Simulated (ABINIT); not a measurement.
# Quasiparticle gap of In2S3 (R-3c) in ABINIT, part 2 of 3

How does a plane-wave GW calculation on In2S3 (R-3c) run from the first input to the gap?

ABINIT 10.8.3; PBEsol and many-body steps on it, plane waves. Known limits of the many-body steps: not at the basis limit; exchange with frozen shells missing; mesh may overstate the screening; no spin-orbit coupling; coarse k mesh.

So far. Step 2 (Ground state): The gap is indirect, with the least direct gap 0.22 eV higher.

### Step 3. Bands along the symmetry lines

Level of this step: DFT, PBEsol, plane waves, norm-conserving pseudopotentials (ABINIT).

Levels along a band path, at the cheap level, show where the edges lie and whether the meshes to come will hold them.

File run.abi:

```
acell 3*1.0 Angstrom
rprim 
  3.280500000020 1.893997558088 5.856666666700
  -3.280500000020 1.893997558088 5.856666666700
  0.000000000000 -3.787995116177 5.856666666700
ntypat 2
znucl 49 16
natom 10
typat 1 1 1 1 2 2 2 2 2 2
xred 
  0.355000000000 0.355000000000 0.355000000000
  0.145000000000 0.145000000000 0.145000000000
  0.645000000000 0.645000000000 0.645000000000
  0.855000000000 0.855000000000 0.855000000000
  0.560000000000 0.940000000000 0.250000000000
  0.250000000000 0.560000000000 0.940000000000
  0.940000000000 0.250000000000 0.560000000000
  0.440000000000 0.060000000000 0.750000000000
  0.750000000000 0.440000000000 0.060000000000
  0.060000000000 0.750000000000 0.440000000000
pp_dirpath "pseudos"
pseudos "In.upf, S.upf"
ecut 31
iscf -2
irdden 1
kptopt 0
nkpt 31
kpt 
  0.00000000 0.00000000 0.00000000
  0.12500000 0.12500000 0.12500000
  0.25000000 0.25000000 0.25000000
  0.37500000 0.37500000 0.37500000
  0.50000000 0.50000000 0.50000000
  0.56590297 0.43409703 0.50000000
  0.63180593 0.36819407 0.50000000
  0.69770889 0.30229111 0.50000000
  0.76361186 0.23638814 0.50000000
  0.50000000 -0.23638814 0.23638814
  0.50000000 -0.17729111 0.17729111
  0.50000000 -0.11819407 0.11819407
  0.50000000 -0.05909703 0.05909703
  0.50000000 0.00000000 0.00000000
  0.37500000 0.00000000 0.00000000
  0.25000000 0.00000000 0.00000000
  0.12500000 0.00000000 0.00000000
  0.00000000 0.00000000 0.00000000
  0.09204852 -0.09204852 0.00000000
  0.18409703 -0.18409703 0.00000000
  0.27614555 -0.27614555 0.00000000
  0.36819407 -0.36819407 0.00000000
  0.63180593 0.00000000 0.36819407
  0.59885445 0.00000000 0.40114555
  0.56590297 0.00000000 0.43409703
  0.53295148 0.00000000 0.46704852
  0.50000000 0.00000000 0.50000000
  0.37500000 0.00000000 0.37500000
  0.25000000 0.00000000 0.25000000
  0.12500000 0.00000000 0.12500000
  0.00000000 0.00000000 0.00000000
istwfk *1
nband 51
nbdbuf 2
tolwfr 1e-08
nstep 40
prtwf 0
prtvol 0
indata_prefix "in"
outdata_prefix "out"
tmpdata_prefix "tmp"
```

The run is started by

```sh
$ OMP_NUM_THREADS=1 mpirun -n 4 abinit run.abi > log
```

Numbers of over 12 decimals in the logs are rounded to 6 here.

Output:

```text
.Version 10.8.3 of ABINIT. v10.8.2 released Aug 2026.

 Symmetries : space group R-3 c (#167); Bravais hR (rhombohedral)
[... echo of the input left out ...]
== DATASET  1 ==================================================================
-   mpi_nproc: 4, omp_nthreads: 1 (-1 if OMP is not activated)

--- !DatasetInfo
iteration_state: {dtset: 1, }
dimensions: {natom: 10, nkpt: 31, mband: 51, nsppol: 1, nspinor: 1, nspden: 1, mpw: 12219, }
cutoff_energies: {ecut:  31.0, pawecutdg:  -1.0, }
electrons: {nelect:   8.80000000E+01, charge:   0.00000000E+00, occopt:   1.00000000E+00, tsmear:   1.00000000E-02, }

 Real(R)+Recip(G) space primitive vectors, cartesian coordinates (Bohr,Bohr^-1):
 R(1)=  6.1992466  3.5791367 11.0674960  G(1)=  0.0806550  0.0465662  0.0301182
 R(2)= -6.1992466  3.5791367 11.0674960  G(2)= -0.0806550  0.0465662  0.0301182
 R(3)=  0.0000000 -7.1582733 11.0674960  G(3)=  0.0000000 -0.0931323  0.0301182
 Unit cell volume ucvol=  1.4733903E+03 bohr^3
 Angles (23,13,12)=  5.61112126E+01  5.61112126E+01  5.61112126E+01 degrees

 getcut: wavevector=  0.0000  0.0000  0.0000  ngfft=  72  72  72
         ecut(hartree)=     31.000   => boxcut(ratio)=   2.17947

--- Pseudopotential description ------------------------------------------------
- In Generated using ONCVPSP code by D. R. Hamann
- 49.00000  13.00000  180301                  znucl, zion, pspdat
12 -116133 2 -1 1940                          pspcod,pspxc,lmax,lloc,mmax
     nproj     2     2     2
  pspatm : epsatm=   25.17984546
         --- l  ekb(1:nproj) -->
             0   12.999887    1.931740
             1    5.981707    1.012544
             2   -4.048011   -1.239028
 pspatm: atomic psp has been read  and splines computed

- S Generated using ONCVPSP code by D. R. Hamann
- 16.00000   6.00000  180301                  znucl, zion, pspdat
12 -116133 2 -1 1146                          pspcod,pspxc,lmax,lloc,mmax
     nproj     2     2     2
  pspatm : epsatm=    8.71840686
         --- l  ekb(1:nproj) -->
[...]
pspatm: atomic psp has been read  and splines computed

--------------------------------------------------------------------------------

================================================================================
 prteigrs : about to open file out_EIG
 Non-SCF case, kpt    1 (  0.00000  0.00000  0.00000), residuals and eigenvalues=
  1.87E-09  5.14E-09  3.21E-09  7.34E-09  3.14E-09  9.08E-09  8.22E-09  7.09E-09
  4.93E-09  6.14E-09  4.38E-09  7.41E-09  3.61E-09  5.97E-09  4.07E-09  5.22E-09
  7.65E-09  3.21E-09  3.11E-09  3.89E-09  3.65E-09  8.81E-09  6.04E-09  8.57E-09
[...]
-3.6293E-01 -3.6293E-01 -3.5459E-01 -3.5459E-01 -3.4820E-01 -3.4820E-01
 -3.4686E-01 -3.4686E-01 -3.4625E-01 -3.4530E-01 -3.4260E-01 -3.4260E-01
 -3.4225E-01 -3.4225E-01 -3.4209E-01 -3.4203E-01 -3.4203E-01 -3.4090E-01
[...]
1.1780E-01  1.4031E-01  1.4031E-01  1.4631E-01  1.4631E-01  1.4698E-01
  1.5058E-01  1.5058E-01  1.7578E-01  2.4099E-01  2.7361E-01  3.3738E-01
[...]
--- !ResultsGS
iteration_state: {dtset: 1, }
comment   : Summary of ground state results
lattice_vectors:
- [  6.1992466,   3.5791367,  11.0674960, ]
- [ -6.1992466,   3.5791367,  11.0674960, ]
- [  0.0000000,  -7.1582733,  11.0674960, ]
lattice_lengths: [  13.18068,   13.18068,   13.18068, ]
lattice_angles: [ 56.111,  56.111,  56.111, ] # degrees, (23, 13, 12)
lattice_volume:   1.4733903E+03
convergence: {deltae:  0.000E+00, res2:  0.000E+00, residm:  9.974E-09, diffor:  0.000E+00, }
etotal    :  -3.31491776E+02
entropy   :   0.00000000E+00
fermie    :   1.58505014E-01
cartesian_stress_tensor: null
pressure_GPa: null
xred      :
- [  3.5500E-01,   3.5500E-01,   3.5500E-01, In]
- [  1.4500E-01,   1.4500E-01,   1.4500E-01, In]
- [  6.4500E-01,   6.4500E-01,   6.4500E-01, In]
- [  8.5500E-01,   8.5500E-01,   8.5500E-01, In]
- [  5.6000E-01,   9.4000E-01,   2.5000E-01,  S]
- [  2.5000E-01,   5.6000E-01,   9.4000E-01,  S]
- [  9.4000E-01,   2.5000E-01,   5.6000E-01,  S]
- [  4.4000E-01,   6.0000E-02,   7.5000E-01,  S]
- [  7.5000E-01,   4.4000E-01,   6.0000E-02,  S]
- [  6.0000E-02,   7.5000E-01,   4.4000E-01,  S]
cartesian_forces: null
force_length_stats: {min: null, max: null, mean: null, }

 Integrated electronic density in atomic spheres:
 ------------------------------------------------
 Atom  Sphere_radius  Integrated_density
[...]
================================================================================

 ----iterations are completed or convergence reached----

 Mean square residual over all n,k,spin=   58.605E-10; max=  99.738E-10
 reduced coordinates (array xred) for   10 atoms
[...]
cartesian coordinates (angstrom) at end:
    1      0.000000    -3.6e-13     6.237350
    2     -0.000000    -1.5e-13     2.547650
    3      0.000000    -6.5e-13    11.332650
[...]
9      1.016955     2.026577     7.320833
   10     -2.263545    -0.132580     7.320833
 length scales=  1.889726125908  1.889726125908  1.889726125908 bohr
              =  1.000000000000  1.000000000000  1.000000000000 angstroms
 prteigrs : about to open file out_EIG
 Eigenvalues (hartree) for nkpt=  31  k points:
 kpt#   1, nband= 51, wtk=  1.00000, kpt=  0.0000  0.0000  0.0000 (reduced coord)
[...]
kpt#   2, nband= 51, wtk=  1.00000, kpt=  0.1250  0.1250  0.1250 (reduced coord)
[...]
kpt#   3, nband= 51, wtk=  1.00000, kpt=  0.2500  0.2500  0.2500 (reduced coord)
[...]
kpt#  30, nband= 51, wtk=  1.00000, kpt=  0.1250  0.0000  0.1250 (reduced coord)
[...]
0.33889    0.33890    0.35023
 kpt#  31, nband= 51, wtk=  1.00000, kpt=  0.0000  0.0000  0.0000 (reduced coord)
[...]
0.04655    0.04655    0.05158    0.11780    0.11780    0.14031    0.14031    0.14631
   0.14631    0.14698    0.15058    0.15058    0.17578    0.24099    0.27361    0.33738
   0.33738    0.35077    0.35311

== END DATASET(S) ==============================================================
================================================================================

 -outvars: echo values of variables after computation  --------
            nband          51
             nkpt          31
          spgroup         167
 [... the other variables as echoed above ...]

 Calculation completed.
```

Run time: 3.3 min. Hardware: 4 MPI ranks of Arm Neoverse V2, shared host; peak memory 0.7 GiB.

Numbers from this step:

```yaml
gap: 0.4503 eV
k_of_the_valence_top: 0.1841, -0.1841, 0
k_of_the_conduction_bottom: 0, 0, 0
least_direct_gap: 0.6857 eV
```

The gap is 0.450 eV, −0.020 eV from the run before at this level.

Electronic bands along the path, in eV, zero at the top of the highest filled band:

| point | band 41 | band 42 | band 43 | band 44 | band 45 | band 46 | band 47 | band 48 |
| --- | --- | --- | --- | --- | --- | --- | --- | --- |
| Γ | -0.35 | -0.33 | -0.24 | -0.24 | 0.45 | 2.22 | 3.11 | 4.85 |
| halfway | -0.40 | -0.40 | -0.23 | -0.23 | 1.60 | 2.28 | 2.94 | 4.48 |
| T | -0.33 | -0.33 | -0.33 | -0.33 | 2.02 | 2.02 | 3.49 | 3.49 |
| halfway | -0.83 | -0.83 | -0.46 | -0.46 | 2.33 | 2.33 | 3.66 | 3.66 |
| H2 | -0.60 | -0.60 | -0.37 | -0.37 | 2.41 | 2.41 | 3.07 | 3.07 |
| jump to H0 | -0.60 | -0.60 | -0.37 | -0.37 | 2.41 | 2.41 | 3.07 | 3.07 |
| halfway | -0.57 | -0.57 | -0.26 | -0.26 | 2.23 | 2.23 | 2.96 | 2.96 |
| L | -0.97 | -0.97 | -0.16 | -0.16 | 2.24 | 2.24 | 3.13 | 3.13 |
| halfway | -0.57 | -0.56 | -0.20 | -0.02 | 1.96 | 2.20 | 3.28 | 4.17 |
| Γ | -0.35 | -0.33 | -0.24 | -0.24 | 0.45 | 2.22 | 3.11 | 4.85 |
| halfway | -0.62 | -0.22 | -0.19 | 0.00 | 2.13 | 2.26 | 3.35 | 3.65 |
| S0 | -0.62 | -0.52 | -0.48 | -0.20 | 2.27 | 2.50 | 2.73 | 3.10 |
| jump to S2 | -0.62 | -0.52 | -0.48 | -0.20 | 2.27 | 2.50 | 2.73 | 3.10 |
| halfway | -0.83 | -0.62 | -0.28 | -0.19 | 2.55 | 2.67 | 3.02 | 3.03 |
| F | -0.93 | -0.65 | -0.21 | -0.18 | 2.57 | 2.86 | 2.88 | 3.41 |
| halfway | -0.61 | -0.55 | -0.32 | -0.20 | 2.00 | 2.49 | 3.40 | 4.09 |
| Γ | -0.35 | -0.33 | -0.24 | -0.24 | 0.45 | 2.22 | 3.11 | 4.85 |

### Step 4. Empty states on the mesh, 2×2×2 mesh, 145 bands

The sums over transitions need many empty states on a uniform mesh; this step solves for them.

File run.abi:

```
acell 3*1.0 Angstrom
rprim 
  3.280500000020 1.893997558088 5.856666666700
  -3.280500000020 1.893997558088 5.856666666700
  0.000000000000 -3.787995116177 5.856666666700
ntypat 2
znucl 49 16
natom 10
typat 1 1 1 1 2 2 2 2 2 2
xred 
  0.355000000000 0.355000000000 0.355000000000
  0.145000000000 0.145000000000 0.145000000000
  0.645000000000 0.645000000000 0.645000000000
  0.855000000000 0.855000000000 0.855000000000
  0.560000000000 0.940000000000 0.250000000000
  0.250000000000 0.560000000000 0.940000000000
  0.940000000000 0.250000000000 0.560000000000
  0.440000000000 0.060000000000 0.750000000000
  0.750000000000 0.440000000000 0.060000000000
  0.060000000000 0.750000000000 0.440000000000
pp_dirpath "pseudos"
pseudos "In.upf, S.upf"
ecut 31
ngkpt 2 2 2
nshiftk 1
shiftk 0 0 0
kptopt 1
chksymbreak 0
iscf -2
irdden 1
istwfk *1
nband 145
nbdbuf 12
tolwfr 1e-09
nstep 60
prtvol 0
indata_prefix "in"
outdata_prefix "out"
tmpdata_prefix "tmp"
```

Output:

```text
.Version 10.8.3 of ABINIT. v10.8.2 released Aug 2026.

 Symmetries : space group R-3 c (#167); Bravais hR (rhombohedral)
[... echo of the input left out ...]
== DATASET  1 ==================================================================
-   mpi_nproc: 4, omp_nthreads: 1 (-1 if OMP is not activated)

--- !DatasetInfo
iteration_state: {dtset: 1, }
dimensions: {natom: 10, nkpt: 4, mband: 145, nsppol: 1, nspinor: 1, nspden: 1, mpw: 12219, }
cutoff_energies: {ecut:  31.0, pawecutdg:  -1.0, }
electrons: {nelect:   8.80000000E+01, charge:   0.00000000E+00, occopt:   1.00000000E+00, tsmear:   1.00000000E-02, }

 Real(R)+Recip(G) space primitive vectors, cartesian coordinates (Bohr,Bohr^-1):
 R(1)=  6.1992466  3.5791367 11.0674960  G(1)=  0.0806550  0.0465662  0.0301182
 R(2)= -6.1992466  3.5791367 11.0674960  G(2)= -0.0806550  0.0465662  0.0301182
 R(3)=  0.0000000 -7.1582733 11.0674960  G(3)=  0.0000000 -0.0931323  0.0301182
 Unit cell volume ucvol=  1.4733903E+03 bohr^3
 Angles (23,13,12)=  5.61112126E+01  5.61112126E+01  5.61112126E+01 degrees

 getcut: wavevector=  0.0000  0.0000  0.0000  ngfft=  72  72  72
         ecut(hartree)=     31.000   => boxcut(ratio)=   2.17947

--- Pseudopotential description ------------------------------------------------
- In Generated using ONCVPSP code by D. R. Hamann
- 49.00000  13.00000  180301                  znucl, zion, pspdat
12 -116133 2 -1 1940                          pspcod,pspxc,lmax,lloc,mmax
     nproj     2     2     2
  pspatm : epsatm=   25.17984546
         --- l  ekb(1:nproj) -->
             0   12.999887    1.931740
             1    5.981707    1.012544
             2   -4.048011   -1.239028
 pspatm: atomic psp has been read  and splines computed

- S Generated using ONCVPSP code by D. R. Hamann
- 16.00000   6.00000  180301                  znucl, zion, pspdat
12 -116133 2 -1 1146                          pspcod,pspxc,lmax,lloc,mmax
     nproj     2     2     2
  pspatm : epsatm=    8.71840686
         --- l  ekb(1:nproj) -->
[...]
pspatm: atomic psp has been read  and splines computed

--------------------------------------------------------------------------------

================================================================================
 prteigrs : about to open file out_EIG
 Non-SCF case, kpt    1 (  0.00000  0.00000  0.00000), residuals and eigenvalues=
  6.10E-10  5.65E-10  5.73E-10  6.14E-10  2.81E-10  3.29E-10  3.86E-10  4.23E-10
  3.86E-10  4.36E-10  3.85E-10  4.14E-10  4.08E-10  5.53E-10  3.27E-10  4.60E-10
  9.07E-10  4.00E-10  7.55E-10  9.06E-10  6.72E-10  7.87E-10  3.10E-10  9.37E-10
[...]
2.72E-05
 -3.6293E-01 -3.6293E-01 -3.5459E-01 -3.5459E-01 -3.4820E-01 -3.4820E-01
 -3.4686E-01 -3.4686E-01 -3.4625E-01 -3.4530E-01 -3.4260E-01 -3.4260E-01
 -3.4225E-01 -3.4225E-01 -3.4209E-01 -3.4203E-01 -3.4203E-01 -3.4090E-01
[...]
1.1388E+00  1.1551E+00  1.1681E+00  1.1853E+00  1.1853E+00  1.1871E+00
  1.1871E+00  1.1941E+00  1.1943E+00  1.1943E+00  1.2048E+00  1.2048E+00
  1.2264E+00
 prteigrs : prtvol=0 or 1, do not print more k-points.

--- !ResultsGS
iteration_state: {dtset: 1, }
comment   : Summary of ground state results
lattice_vectors:
- [  6.1992466,   3.5791367,  11.0674960, ]
- [ -6.1992466,   3.5791367,  11.0674960, ]
- [  0.0000000,  -7.1582733,  11.0674960, ]
lattice_lengths: [  13.18068,   13.18068,   13.18068, ]
lattice_angles: [ 56.111,  56.111,  56.111, ] # degrees, (23, 13, 12)
lattice_volume:   1.4733903E+03
convergence: {deltae:  0.000E+00, res2:  0.000E+00, residm:  9.996E-10, diffor:  0.000E+00, }
etotal    :  -3.31491776E+02
entropy   :   0.00000000E+00
fermie    :   1.58505014E-01
cartesian_stress_tensor: null
pressure_GPa: null
xred      :
- [  3.5500E-01,   3.5500E-01,   3.5500E-01, In]
- [  1.4500E-01,   1.4500E-01,   1.4500E-01, In]
- [  6.4500E-01,   6.4500E-01,   6.4500E-01, In]
- [  8.5500E-01,   8.5500E-01,   8.5500E-01, In]
- [  5.6000E-01,   9.4000E-01,   2.5000E-01,  S]
- [  2.5000E-01,   5.6000E-01,   9.4000E-01,  S]
- [  9.4000E-01,   2.5000E-01,   5.6000E-01,  S]
- [  4.4000E-01,   6.0000E-02,   7.5000E-01,  S]
- [  7.5000E-01,   4.4000E-01,   6.0000E-02,  S]
- [  6.0000E-02,   7.5000E-01,   4.4000E-01,  S]
cartesian_forces: null
force_length_stats: {min: null, max: null, mean: null, }

 Integrated electronic density in atomic spheres:
 ------------------------------------------------
 Atom  Sphere_radius  Integrated_density
[...]
================================================================================

 ----iterations are completed or convergence reached----

 Mean square residual over all n,k,spin=   64.740E-11; max=  99.959E-11
 reduced coordinates (array xred) for   10 atoms
[...]
0.750000000000      0.440000000000      0.060000000000
       0.060000000000      0.750000000000      0.440000000000

 cartesian coordinates (angstrom) at end:
    1      0.000000    -3.6e-13     6.237350
    2     -0.000000    -1.5e-13     2.547650
    3      0.000000    -6.5e-13    11.332650
[...]
9      1.016955     2.026577     7.320833
   10     -2.263545    -0.132580     7.320833
 length scales=  1.889726125908  1.889726125908  1.889726125908 bohr
              =  1.000000000000  1.000000000000  1.000000000000 angstroms
 prteigrs : about to open file out_EIG
 Eigenvalues (hartree) for nkpt=   4  k points:
 kpt#   1, nband=145, wtk=  0.12500, kpt=  0.0000  0.0000  0.0000 (reduced coord)
[...]
1.11184    1.12715    1.12715    1.13876    1.13876    1.15514    1.16813    1.18525
   1.18525    1.18714    1.18714    1.19408    1.19426    1.19426    1.20481    1.20481
   1.22644
 prteigrs : prtvol=0 or 1, do not print more k-points.

== END DATASET(S) ==============================================================
================================================================================

 -outvars: echo values of variables after computation  --------
            nband         145
             nkpt           4
          spgroup         167
 [... the other variables as echoed above ...]

 Calculation completed.
```

The job ended after 2.9 min (4 MPI ranks; peak memory 0.58 GiB; 12 min of CPU time).

Numbers from this step:

```yaml
gap: 0.6106 eV
k_of_the_valence_top: 0.5, 0, 0
k_of_the_conduction_bottom: 0, 0, 0
least_direct_gap: 0.6857 eV
k_points_computed: 4
lowest_point_of_the_top_converged_band_above_the_valence_top: 26.26 eV
```

On this mesh the gap is 0.611 eV. The earlier step found 0.470 eV, so this mesh misses an edge.

### Step 5. Screening, 2×2×2 mesh, 133 bands, screening to 87.1 eV

The RPA dielectric matrix is built and inverted for each q.

This step: RPA screening on PBEsol, plane waves, norm-conserving pseudopotentials.

Changes to run.abi since step 4:

```diff
@@ -28,10 +28,11 @@
 chksymbreak 0
-iscf -2
-irdden 1
 istwfk *1
-nband 145
-nbdbuf 12
-tolwfr 1e-09
-nstep 60
-prtvol 0
+occopt 1
+irdwfk 1
+optdriver 3
+nband 133
+ecuteps 3.2
+inclvkb 2
+awtr 1
+symchi 1
 indata_prefix "in"
```

Output:

```text
.Version 10.8.3 of ABINIT. v10.8.2 released Aug 2026.

 Symmetries : space group R-3 c (#167); Bravais hR (rhombohedral)
[... echo of the input left out ...]
== DATASET  1 ==================================================================
-   mpi_nproc: 4, omp_nthreads: 1 (-1 if OMP is not activated)

--- !DatasetInfo
iteration_state: {dtset: 1, }
dimensions: {natom: 10, nkpt: 4, mband: 133, nsppol: 1, nspinor: 1, nspden: 1, mpw: 12219, }
cutoff_energies: {ecut:  31.0, pawecutdg:  -1.0, }
electrons: {nelect:   8.80000000E+01, charge:   0.00000000E+00, occopt:   1.00000000E+00, tsmear:   1.00000000E-02, }

 SCREENING: Calculation of the susceptibility and dielectric matrices

 Based on a program developped by R.W. Godby, V. Olevano, G. Onida, and L. Reining.
 Incorporated in ABINIT by V. Olevano, G.-M. Rignanese, and M. Torrent.
.Using double precision arithmetic ; gwpc =  8

[... cell and pseudopotentials left out ...]
--------------------------------------------------------------------------------

 ==== K-mesh for the wavefunctions ====
 Number of points in the irreducible wedge :     4
[... list of points left out ...]
 Together with 12 symmetry operations and time-reversal symmetry
 yields     8 points in the full Brillouin Zone.

 ==== Q-mesh for the screening function ====
 Number of points in the irreducible wedge :     4
[... list of points left out ...]
 Together with 12 symmetry operations and time-reversal symmetry
 yields     8 points in the full Brillouin Zone.

 setmesh: FFT mesh size selected  =    48x   48x   48
          total number of points  =       110592

 vcoul_init : cutoff-mode = AUXILIARY_FUNCTION
 q-points for optical limit:   1
     1)      0.000010    0.000020    0.000030

- screening: taking advantage of time-reversal symmetry
- Maximum band index for partially occupied states nbvw = 44
- Remaining bands to be divided among processors   nbcw = 89
- Number of bands treated by each node ~22

 Number of electrons calculated from density =   88.0000; Expected =   88.0000
 average of density, n =  0.059726
 r_s =    1.5870
 omega_plasma =   23.5743 [eV]

 calculating chi0 at frequencies [eV] :
  1    0.000000E+00    0.000000E+00
  2    0.000000E+00    2.357426E+01

--------------------------------------------------------------------------------
  q-point number  1        q = ( 0.000000, 0.000000, 0.000000) [r.l.u.]
--------------------------------------------------------------------------------
[... chi0 elements left out ...]
 For q-point:  0.000010 0.000020 0.000030
  dielectric constant =  41.4742
  dielectric constant without local fields =  43.7580

  Average fulfillment of the sum rule on Im[epsilon] for q-point    1 :     43.09  [%]
[... wings left out ...]
  q-point number  2        q = ( 0.500000, 0.000000, 0.000000) [r.l.u.]
--------------------------------------------------------------------------------
[... chi0 elements left out ...]
  Average fulfillment of the sum rule on Im[epsilon] for q-point    2 :     48.88  [%]

 [... 2 further q-points ...]
```

The job ended after 90 s (4 MPI ranks; peak memory 2.9 GiB; 6 min of CPU time).

This step gave:

| Item | Value |
| --- | --- |
| ε∞ with local fields, on this mesh, along the program's q direction | 41.47 |
| the same without local fields | 43.76 |
| plasma frequency | 23.57 eV |
| plane waves in the screening matrix | 405 |

Local fields lower ε∞ by 5 %. On a Γ-centred mesh this coarse the value itself is usually too large, while a short band sum pulls it down.

(Part 2 of 3 ends here.)

[Paths, hosts, dates, memory and timing lines, banners, echoed tables and standing remarks are left out of the program output.]

[Logs are printed without paths, hosts, clocks, repeated set-up lines and the standing remarks that a program may print on its own settings, such as how far it seeks lower states.]

[Runs of the session that timed out or met a known fault of the program may be left out.]

[Hosts, paths, dates, database ids (printed as entryN), source tags and the programs' standing remarks are cut or masked in the printed files.]

[G0W0 gaps are taken among the corrected bands and points alone; a level outside them can change the order at an edge.]

[Where the unnamed code stands beside ABINIT at settings called matched, ABINIT's density can come from a denser mesh and the files from another edition; pairs whose starting gaps differed by over 0.03 eV were left out, so agreement reads better than it is.]
